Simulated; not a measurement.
## V_Ti (0) in a 48-atom cell of TiO2 (I4_1/amd)

One charge state (0) of a vacancy in TiO2 (I4_1/amd), run in a cell of 48 host atoms with 1 Ti taken out.

Program: an electronic-structure code. Level of theory: plane-wave PAW DFT, LDA and PBE; relaxation and single points of a defect supercell. Results are calculated unless marked as measured.

This is a report of a sequence of runs, with most program output left out.

### 1. Starting point

The cell holds 47 atoms: 15 Ti and 32 O. Its edges and angles: a = 7.478 Å, b = 7.478 Å, c = 9.458 Å, α = 90.0°, β = 90.0°, γ = 90.0°. It derives from TiO2 (space group I4_1/amd). Nearest the centre at fractional (0.750, 0.250, 0.500): O28 at 1.91 Å, O5 at 1.91 Å, O45 at 1.91 Å, O33 at 1.91 Å, O31 at 1.97 Å, O35 at 1.97 Å, Ti27 at 3.01 Å, Ti3 at 3.01 Å.

Structure file:

```xyz
47
Lattice="7.4781 0.0000 0.0000 0.0000 7.4781 0.0000 0.0000 0.0000 9.4576" Properties=species:S:1:pos:R:3 pbc="T T T"
Ti    0.0000    0.0000    0.0000
Ti    1.8695    1.8695    4.7288
Ti    0.0000    1.8695    2.3644
Ti    1.8695    0.0000    7.0932
O     0.0000    1.8695    4.3311
O     1.8695    0.0000    9.0599
O     0.0000    0.0000    1.9667
O     1.8695    1.8695    6.6955
O     0.0000    1.8695    0.3977
O     1.8695    0.0000    5.1265
O     0.0000    0.0000    7.4909
O     1.8695    1.8695    2.7621
Ti    0.0000    3.7390    0.0000
Ti    1.8695    5.6085    4.7288
Ti    0.0000    5.6085    2.3644
Ti    1.8695    3.7390    7.0932
O     0.0000    5.6085    4.3311
O     1.8695    3.7390    9.0599
O     0.0000    3.7390    1.9667
O     1.8695    5.6085    6.6955
O     0.0000    5.6085    0.3977
O     1.8695    3.7390    5.1265
O     0.0000    3.7390    7.4909
O     1.8695    5.6085    2.7621
Ti    3.7390    0.0000    0.0000
Ti    3.7390    1.8695    2.3644
Ti    5.6085    0.0000    7.0932
O     3.7390    1.8695    4.3311
O     5.6085    0.0000    9.0599
O     3.7390    0.0000    1.9667
O     5.6085    1.8695    6.6955
O     3.7390    1.8695    0.3977
O     5.6085    0.0000    5.1265
O     3.7390    0.0000    7.4909
O     5.6085    1.8695    2.7621
Ti    3.7390    3.7390    0.0000
Ti    5.6085    5.6085    4.7288
Ti    3.7390    5.6085    2.3644
Ti    5.6085    3.7390    7.0932
O     3.7390    5.6085    4.3311
O     5.6085    3.7390    9.0599
O     3.7390    3.7390    1.9667
O     5.6085    5.6085    6.6955
O     3.7390    5.6085    0.3977
O     5.6085    3.7390    5.1265
O     3.7390    3.7390    7.4909
O     5.6085    5.6085    2.7621
```

The host's dielectric constants go in as inputs: (6.87, 6.87, 6.27) for the electrons alone, (53.34, 53.34, 27.44) with the ions, computed on the host (DFPT, LDA).

The cell's shortest repeat is 7.5 Å.

Spin is on, and the cell's moment is fixed at 2 μB.

### 2. Relaxing the atoms, LDA

Each atom starts 0.05 Å or so off its site in a random direction: a symmetric start keeps its symmetry, and would miss off-centre moves and Jahn–Teller distortions. Forces are taken at one point at (¼, ¼, ¼). The moment is locked at 2 μB to get this spin state; other moments, where tried, are runs of their own.

Input file q0_M2.relax/input.yaml:

```yaml
crystal:
  lattice:
    - [3.73903267, 0.0, 0.0]
    - [0.0, 3.73903267, 0.0]
    - [0.0, 0.0, 9.45758532]
  atoms:
    - { symbol: Ti, position: [0.0, 0.0, 0.0] }
    - { symbol: Ti, position: [0.5, 0.5, 0.5] }
    - { symbol: Ti, position: [0.0, 0.5, 0.25] }
    - { symbol: Ti, position: [0.5, 0.0, 0.75] }
    - { symbol: O, position: [0.0, 0.5, 0.45794644] }
    - { symbol: O, position: [0.5, 0.0, 0.95794644] }
    - { symbol: O, position: [0.0, 0.0, 0.20794644] }
    - { symbol: O, position: [0.5, 0.5, 0.70794644] }
    - { symbol: O, position: [0.0, 0.5, 0.04205356] }
    - { symbol: O, position: [0.5, 0.0, 0.54205356] }
    - { symbol: O, position: [0.0, 0.0, 0.79205356] }
    - { symbol: O, position: [0.5, 0.5, 0.29205356] }
  supercell: [2, 2, 1]
  defects: [{ vacancy: 25 }]
basis:
  ecutwfc: 420
  xc_grid: 2
hamiltonian:
  xc: lda
kpoints:
  mp_grid: { grid: [1, 1, 1], shift: [0.25, 0.25, 0.25] }
magnetization:
  spin_polarized: true
  initial_magnetization: 2
  spin_locking: { lock_magnetization: hard }
scf:
  occupations: { method: fixed }
  max_iter: 100
output:
  forces: true
  charged_corrections:
    epsilon: [6.87, 6.87, 6.27]
    static_epsilon: [53.34, 53.34, 27.44]
relax:
  f_tol: 0.02
  max_steps: 80
  random_displacement: { amplitude: 0.05, seed: 8669 }
checkpoint:
  write: "../q0_M2.relax.run"
  compress: false
  write_wavefunctions: true
  write_every: 100000
```

Run with:

```console
$ dft run input.yaml --threads 4 --pin off --max-ram 6594MiB --backend cpu --events-out ev --progress --plain --runs-dir out
```

It took 4.8 min on 4 threads of Arm Neoverse V2, shared host; peak memory 1.6 GiB.

The steps of the relaxation:

| step | energy less that of the first step (eV) | largest force component (eV/Å) |
| --- | --- | --- |
| 1 | 0.0000 | 1.8597 |
| 2 | -0.8427 | 1.3262 |
| 3 | -1.3649 | 0.7977 |
| 4 | -1.7049 | 0.5657 |
| 5 | -1.7485 | 0.8600 |
| 6 | -1.8622 | 0.2626 |
| 7 | -1.8946 | 0.2473 |
| 8 | -1.9146 | 0.5153 |
| 9 | -1.9500 | 0.2680 |
| 10 | -1.9669 | 0.1926 |
| 11 | -1.9804 | 0.1009 |
| 12 | -1.9853 | 0.0518 |
| 13 | -1.9727 | 0.1985 |
| 14 | -1.9883 | 0.0395 |
| 15 | -1.9842 | 0.1382 |
| 16 | -1.9887 | 0.0711 |
| 17 | -1.9836 | 0.3511 |
| 18 | -1.9895 | 0.0220 |
| 19 | -1.9856 | 0.0954 |
| 20 | -1.9896 | 0.0094 |

Relaxation steps 13, 15, 17, 19 were tried and not accepted.

The atoms that moved most (Å, from the sites as typed, ahead of the random displacement, the mean shift of all atoms taken out):

| atom | dx | dy | dz | length |
| --- | --- | --- | --- | --- |
| O35 | 0.004 | 0.067 | -0.496 | 0.500 |
| O31 | -0.018 | 0.025 | 0.340 | 0.342 |
| O33 | 0.070 | -0.222 | 0.191 | 0.301 |
| Ti37 | 0.004 | -0.159 | -0.082 | 0.179 |
| Ti27 | -0.004 | 0.143 | 0.088 | 0.168 |
| Ti26 | 0.055 | 0.012 | 0.157 | 0.167 |
| Ti3 | -0.037 | -0.002 | 0.150 | 0.155 |
| Ti39 | -0.007 | -0.054 | -0.117 | 0.129 |

The largest force component ends at 0.0094 eV/Å, within the tolerance of 0.02 eV/Å. The energy fell by 1.99 eV, counted from the randomly displaced start.

The atoms nearest to the centre after the run:

| atom | distance (Å) |
| --- | --- |
| O45 | 1.920 |
| O5 | 1.951 |
| O28 | 1.957 |
| O33 | 2.178 |
| O31 | 2.307 |
| O35 | 2.463 |
| Ti26 | 2.857 |
| Ti3 | 2.874 |
| Ti39 | 2.886 |

### 3. Levels and charges at this geometry

This run also reports how far each state near the gap is spread, and the spin density at the nuclei.

Input file q0_M2.point/input.yaml:

```yaml
crystal:
  checkpoint: "../q0_M2.relax.run"
  host: checkpoint
basis:
  ecutwfc: 420
  xc_grid: 2
hamiltonian:
  xc: lda
kpoints:
  mp_grid: { grid: [1, 1, 1], shift: [0.25, 0.25, 0.25] }
magnetization:
  spin_polarized: true
  initial_magnetization: 2
  spin_locking: { lock_magnetization: hard }
scf:
  occupations: { method: fixed }
  max_iter: 100
output:
  forces: true
  eigenvalues: true
  charged_corrections:
    epsilon: [6.87, 6.87, 6.27]
    static_epsilon: [53.34, 53.34, 27.44]
    defect_position: [0.75, 0.25, 0.5]
  eigenstates: { localisation: true }
  populations: true
  efg: {}
  band_densities: [{ bands: [v1, v1] }, { bands: [c1, c1] }]
  write_density: true
  write_potential: true
  volumetric_format: npy
  elf: true
checkpoint:
  write: "../q0_M2.point.run"
  compress: false
  write_wavefunctions: false
  write_every: 100000
```

Wall time 34 s (4 threads); peak memory 1.5 GiB; 2.2 min of CPU time.

States next to the filling edge at the first k-point, on the run's own zero (eigenstates.tsv). The participation number counts the atoms that a state is spread over, of 47; bands count from 0.

| spin | band | energy (eV) | occupation | participation | largest share on | share |
| --- | --- | --- | --- | --- | --- | --- |
| down | 179 | 6.252 | 1.00 | 23.5 | O5 | 0.08 |
| down | 180 | 6.261 | 1.00 | 20.8 | O5 | 0.13 |
| down | 181 | 6.352 | 1.00 | 20.2 | O35 | 0.10 |
| down | 182 | 6.399 | 1.00 | 19.7 | O28 | 0.12 |
| down | 183 | 6.467 | 1.00 | 24.3 | O5 | 0.11 |
| down | 184 | 6.550 | 1.00 | 16.6 | O35 | 0.15 |
| down | 185 | 6.722 | 0.00 | 19.3 | O43 | 0.14 |
| down | 186 | 6.762 | 0.00 | 18.3 | O35 | 0.13 |
| down | 187 | 7.398 | 0.00 | 3.3 | O33 | 0.47 |
| down | 188 | 9.514 | 0.00 | 11.2 | Ti25 | 0.15 |
| down | 189 | 9.614 | 0.00 | 12.4 | Ti4 | 0.17 |
| up | 181 | 6.201 | 1.00 | 24.3 | O28 | 0.10 |
| up | 182 | 6.285 | 1.00 | 20.5 | O5 | 0.14 |
| up | 183 | 6.343 | 1.00 | 17.7 | O28 | 0.13 |
| up | 184 | 6.384 | 1.00 | 19.4 | O12 | 0.10 |
| up | 185 | 6.431 | 1.00 | 23.7 | O35 | 0.08 |
| up | 186 | 6.535 | 1.00 | 24.2 | O35 | 0.08 |
| up | 187 | 6.740 | 0.00 | 11.6 | O9 | 0.15 |
| up | 188 | 9.508 | 0.00 | 11.3 | Ti25 | 0.14 |
| up | 189 | 9.607 | 0.00 | 12.1 | Ti4 | 0.17 |
| up | 190 | 9.689 | 0.00 | 13.7 | Ti38 | 0.16 |
| up | 191 | 9.805 | 0.00 | 14.6 | Ti14 | 0.17 |

Under LDA at one point at (¼, ¼, ¼), the highest filled state is spin down, spread over 17 of 47 atoms, and the lowest empty one, 0.17 eV above it, is spin down, spread over 19 of 47 atoms.

Valence electrons by atom (Löwdin), nearest atoms first, with the excess over far atoms of the same element, which can also hold differences between inequivalent host sites (the log counts sites from 0):

| atom | distance from the centre (Å) | electrons | excess |
| --- | --- | --- | --- |
| O45 | 1.92 | 6.462 | -0.123 |
| O5 | 1.95 | 6.488 | -0.097 |
| O28 | 1.96 | 6.487 | -0.099 |
| O33 | 2.18 | 6.360 | -0.226 |
| O31 | 2.31 | 6.463 | -0.123 |
| O35 | 2.46 | 6.468 | -0.118 |
| Ti26 | 2.86 | 10.747 | 0.034 |
| Ti3 | 2.87 | 10.749 | 0.037 |

The largest moments in the atoms' spheres: O33 0.64, O43 0.51, O42 0.15, O32 -0.13, O9 -0.13, O19 0.10 μB.

Isotropic hyperfine couplings from the contact spin densities (Fermi contact term with core polarisation, no dipolar part), the largest:

| atom | isotope | distance from the centre (Å) | contact spin density (e/Å³) | A (MHz) |
| --- | --- | --- | --- | --- |
| O43 | 17O | 4.16 | 0.464 | -20.9 |
| O33 | 17O | 2.18 | 0.136 | -6.1 |
| Ti39 | 47Ti | 2.89 | 0.289 | -5.4 |
| O31 | 17O | 2.31 | 0.0925 | -4.2 |
| Ti37 | 47Ti | 3.58 | -0.214 | 4.0 |
| O42 | 17O | 3.81 | 0.0656 | -2.9 |
| O5 | 17O | 1.95 | 0.0644 | -2.9 |
| O32 | 17O | 4.80 | -0.0639 | 2.9 |
| O9 | 17O | 4.81 | -0.0602 | 2.7 |
| O19 | 17O | 3.81 | 0.0546 | -2.5 |

Spin density in the ac plane at fractional y = 0.250, through the centre, with atoms of Ti and O within 0.45 Å of it.

Ten even steps from '0' (-0.26 e/Å³) to '9' (0.09 e/Å³), each cell a mean:
```
766777776677777777777
777777777777777777777
777777777777777777777
777777777777777777777
777777777777777777777
777777777777777887777
777899987777777887777
777788877777777777777
777777777777777777777
777777777777777777777
777777777777777777777
777777777777777777777
877777777787777777778
877777777787777777777
777777777777777777777
777777777777777667777
777779777777776556777
777778777777777777777
777777777777776666777
777777777777776556777
777777777777777767777
767777777676677777766
426777776230467777640
315777776132567777652
```
Columns run along a (7.5 Å), rows up along c (9.5 Å). Atoms in or near the plane, at fractional coordinates: Ti at (0.25, 0.49), Ti at (0.00, 0.27), O at (0.00, 0.45), O at (0.25, 0.71), O at (0.00, 0.03), O at (0.25, 0.28), Ti at (0.51, 0.27), O at (0.50, 0.45), O at (0.75, 0.74), O at (0.50, 0.03), O at (0.75, 0.24).

ELF of down spins in the ac plane at fractional y = 0.250, through the centre, with atoms of Ti and O within 0.45 Å of it. It is the smooth field of the valence electrons, not physical close to the nuclei.

Ten even steps from '0' (0.01) to '9' (0.85), each cell a mean:
```
996200016999840000489
752000002566310000036
100000000011000110001
000022200000025775200
001478741000158998510
003899984000279669720
015884885100379779720
015887885100158998510
002688862000014654100
210122210122000000001
861267621687510000147
994461554999840000489
686463546868961001698
686246426868961001598
774123213677520110257
421489851243113773113
562785872655527998256
163796973612649779463
762599962677449779447
410256520133138998313
431001001343213663113
996200026999720000279
598400048957961001598
698400038968961001698
```
Columns run along a (7.5 Å), rows up along c (9.5 Å). Atoms in or near the plane, at fractional coordinates: Ti at (0.25, 0.49), Ti at (0.00, 0.27), O at (0.00, 0.45), O at (0.25, 0.71), O at (0.00, 0.03), O at (0.25, 0.28), Ti at (0.51, 0.27), O at (0.50, 0.45), O at (0.75, 0.74), O at (0.50, 0.03), O at (0.75, 0.24).

Electrostatic potential energy in the ac plane at fractional y = 0.250, through the centre, with atoms of Ti and O within 0.45 Å of it. With pseudopotentials it is smooth inside the atoms' cores, unlike the true potential.

Ten even steps from '_' (-36 eV) to '@' (15 eV), each cell a mean:
```
==##@@@@@@@@@@@@@@##++**%%@@@@@@@@@@@@%%**
@@@@@@@@@@@@@@@@@@@@@@@@@@@@@@@@@@@@@@@@@@
@@@@@@@@@@@@@@@@@@@@@@@@@@@@@@@@@@@@@@@@@@
@@@@@@@@@@@@@@@@@@@@@@@@@@@@@@@@@@@@@@@@@@
@@@@@@@@@@%%@@@@@@@@@@@@@@@@##====##@@@@@@
@@@@@@%%==::==%%@@@@@@@@@@%%--____==@@@@@@
@@@@@@**..__..**@@@@@@@@@@@@==____==@@@@@@
@@@@@@##::__::##@@@@@@@@@@@@%%++**%%@@@@@@
@@@@@@%%##**##%%@@@@@@@@@@@@@@@@@@@@@@@@@@
@@@@@@%%******%%%%@@@@@@@@@@@@@@@@@@@@@@@@
@@@@%%++::..::++%%@@@@@@@@@@@@@@@@@@@@@@@@
==**##--..__..--##**--++%%@@@@@@@@@@@@@@++
__..**--..__..--**..__..**@@@@@@@@@@@@**..
__::##**--::--**##::__..**@@@@@@@@@@@@##..
==**%%%%##**##%%%%##==**%%@@@@@@@@@@@@%%**
--++##%%**--++%%##++----++%%@@@@@@@@%%**==
..::++**..__..**++::....::**##++++##**--..
__..==**..__..**++..____::++--____--++::__
..::**%%##++**%%**--....--**==____--**--..
==**%%@@@@@@@@@@%%**++++**%%%%++++##%%##++
%%%%@@@@@@@@@@@@@@%%%%%%%%@@@@@@@@@@@@%%%%
==##@@@@@@@@@@@@@@##==++%%@@@@@@@@@@@@%%++
__::%%@@@@@@@@@@%%::____++@@@@@@@@@@@@**__
__::%%@@@@@@@@@@%%::____**@@@@@@@@@@@@**..
```
Columns run along a (7.5 Å; values clipped at the 3rd and 97th percentile), rows up along c (9.5 Å). Atoms in or near the plane, at fractional coordinates: Ti at (0.25, 0.49), Ti at (0.00, 0.27), O at (0.00, 0.45), O at (0.25, 0.71), O at (0.00, 0.03), O at (0.25, 0.28), Ti at (0.51, 0.27), O at (0.50, 0.45), O at (0.75, 0.74), O at (0.50, 0.03), O at (0.75, 0.24).

### 4. Single point, PBE

PBE on the same structure is run to see how far the result rests on the functional, though not on the errors that semilocal functionals share. This run also reports how far each state near the gap is spread, and the spin density at the nuclei.

q0_M2.pbe/input.yaml, as its differences from q0_M2.point/input.yaml of step 3:

```diff
@@ -7,3 +7,3 @@
 hamiltonian:
-  xc: lda
+  xc: pbe
 kpoints:
@@ -15,3 +15,3 @@
 scf:
-  occupations: { method: fixed }
+  occupations: { method: fermi_dirac, width: 0.01 }
   max_iter: 100
@@ -31,5 +31,5 @@
   volumetric_format: npy
-  elf: true
 checkpoint:
-  write: "../q0_M2.point.run"
+  read: "../q0_M2.relax.run"
+  write: "../q0_M2.pbe.run"
   compress: false
```

It took 36 s on 4 threads; peak memory 1.5 GiB.

Under PBE at one point at (¼, ¼, ¼) the largest force component on this structure is 0.47 eV/Å, so it isn't at rest in these settings.

Under PBE at one point at (¼, ¼, ¼), the highest filled state is spin down, spread over 19 of 47 atoms, and the lowest empty one, 0.21 eV above it, is spin down, spread over 14 of 47 atoms.

The largest moments in the atoms' spheres: O33 0.65, O43 0.52, O42 0.16, O32 -0.15, O9 -0.15, O35 0.11 μB.

Isotropic hyperfine couplings from the contact spin densities (Fermi contact term with core polarisation, no dipolar part), the largest:

| atom | isotope | distance from the centre (Å) | contact spin density (e/Å³) | A (MHz) |
| --- | --- | --- | --- | --- |
| O43 | 17O | 4.16 | 0.603 | -27.1 |
| O33 | 17O | 2.18 | 0.285 | -12.8 |
| Ti39 | 47Ti | 2.89 | 0.307 | -5.7 |
| O42 | 17O | 3.81 | 0.111 | -5.0 |
| O32 | 17O | 4.80 | -0.106 | 4.8 |

Spin density in the ac plane at fractional y = 0.250, through the centre, with atoms of Ti and O within 0.45 Å of it.

Values in e/Å³, 13 rows by 16 columns, each cell a mean:
```
-0.01 -0.02  0.00  0.00  0.00  0.00 -0.01 -0.02  0.00 -0.01  0.00  0.00  0.00  0.00 -0.01  0.00
 0.00  0.00  0.00  0.00  0.00  0.00  0.00  0.00  0.00  0.00  0.00  0.00  0.00  0.00  0.00  0.00
 0.00  0.00  0.00  0.00  0.00  0.00  0.00  0.00  0.00  0.00  0.00  0.01  0.00  0.00  0.00  0.00
 0.00  0.00  0.02  0.07  0.07  0.04  0.00  0.00  0.00  0.00  0.01  0.03  0.04  0.02  0.00  0.00
 0.00  0.00  0.01  0.01  0.01  0.01  0.00  0.00  0.00  0.00  0.00  0.00  0.00  0.00  0.00  0.00
 0.00  0.00  0.00  0.00  0.00  0.00  0.00  0.00  0.00  0.00  0.00  0.00  0.00  0.00  0.00  0.00
 0.02  0.00  0.00  0.00 -0.01  0.00  0.00  0.00  0.02  0.00  0.00  0.00  0.00  0.00  0.00  0.02
 0.03  0.01  0.00  0.00  0.00  0.00  0.00  0.02  0.01  0.00  0.00  0.00  0.00  0.00  0.00  0.00
 0.00  0.00  0.00  0.01  0.02  0.00  0.00  0.00  0.00  0.00  0.00 -0.02 -0.03 -0.01  0.00  0.00
-0.01  0.00  0.00  0.01  0.03  0.00  0.00  0.00 -0.01  0.00  0.00  0.00  0.02  0.00  0.00  0.00
 0.00  0.00  0.00  0.00  0.00  0.00  0.00  0.00  0.00  0.00 -0.01 -0.06 -0.10 -0.02  0.00  0.00
 0.00 -0.02  0.00  0.00  0.00  0.00 -0.01 -0.01 -0.02 -0.03  0.00  0.00  0.00  0.00 -0.01 -0.04
-0.18 -0.14 -0.02  0.00  0.00 -0.01 -0.06 -0.24 -0.19 -0.13 -0.01  0.00  0.00  0.00 -0.05 -0.23
```
Columns run along a (7.5 Å), rows up along c (9.5 Å). Atoms in or near the plane, at fractional coordinates: Ti at (0.25, 0.49), Ti at (0.00, 0.27), O at (0.00, 0.45), O at (0.25, 0.71), O at (0.00, 0.03), O at (0.25, 0.28), Ti at (0.51, 0.27), O at (0.50, 0.45), O at (0.75, 0.74), O at (0.50, 0.03), O at (0.75, 0.24).

From the caveats of place-levels on the LDA run of this state at one point at (¼, ¼, ¼), each cut to its opening words:

- charge 0 (2 μB): its alignment with the host at atomic sites is doubtful: the mean over the far sites moves by +0.0761 eV from their farther parts to their nearer, more than [...]
- charge 0 (2 μB): its moments differ from the host's by 3.1 Bohr magnetons in all (their sizes sum to 3.1), and by over 0.25 at 2 of the sites, 1 far from the defect: check that [...]
- charge 0 (2 μB): its displacements don't fall off away from the defect: farther atoms stand 0.064 Å off the host's places
- charge 0 (2 μB): it set out from the moments of a save, which an earlier run chose

### 5. Results

| Quantity | Value |
| --- | --- |
| charge | 0 |
| total moment | 2.00 μB, locked in the input |
| energy gained in the first finished relaxation of this state as set up | 1.99 eV, from the randomly displaced start |
| largest displacement from the ideal sites (LDA) | 0.50 Å |
| atoms nearest to the centre (LDA) | O 1.92, O 1.95, O 1.96, O 2.18, O 2.31, O 2.46 Å |
| highest filled state at the first k-point (LDA, one point at (¼, ¼, ¼)) | spin down, spread over 17 of 47 atoms |
| lowest empty state at the first k-point (LDA, one point at (¼, ¼, ¼)) | 0.17 eV above it, spin down, spread over 19 of 47 atoms |
| largest moment in an atom's sphere (LDA, one point at (¼, ¼, ¼)) | 0.64 μB on O33 |
| largest contact hyperfine coupling (LDA, one point at (¼, ¼, ¼)) | -21 MHz (17O, O43) |
| highest filled state at the first k-point (PBE, one point at (¼, ¼, ¼)) | spin down, spread over 19 of 47 atoms |
| lowest empty state at the first k-point (PBE, one point at (¼, ¼, ¼)) | 0.21 eV above it, spin down, spread over 14 of 47 atoms |
| largest moment in an atom's sphere (PBE, one point at (¼, ¼, ¼)) | 0.65 μB on O33 |

What this shows: At charge 0 the cell relaxes by 1.99 eV from its start (a figure that depends in part on that start) in its first finished relaxation; after the last one (LDA) atoms stand up to 0.50 Å from the ideal sites; at the first k-point (LDA, one point at (¼, ¼, ¼)) the highest filled state is spread over 17 of 47 atoms and the lowest empty one lies 0.17 eV above it. place-levels (LDA) holds charge 0 at 2 μB (lowest) and 0 μB (0.10 eV over the lowest), and puts (0/−1) at 0.04 eV (no change of the lowest state) above the valence top, with a gap of 2.09 eV. The energy fell by 1.990 eV from the randomly displaced start; against the sites as typed, O35 ends farthest off, by 0.50 Å, once the mean shift is taken out. Limits (LDA results): one k-point off the zone centre stands for the whole zone; the images are only 7.5 Å apart; LDA makes the gap too small and tends to spread out bound carriers.

[Logs are printed without paths, hosts, clocks, repeated set-up lines and the standing remarks that a program may print on its own settings, such as how far it seeks lower states.]

[Hosts, paths, dates, database ids (printed as entryN), source tags and the programs' standing remarks are cut or masked in the printed files.]

[A defect's name tells the site on which it was built; relaxed atoms can leave that site.]

[For some hosts the program warned that the k-mesh of the response run may be too coarse for force constants and the static dielectric constant; such warnings are not shown here.]
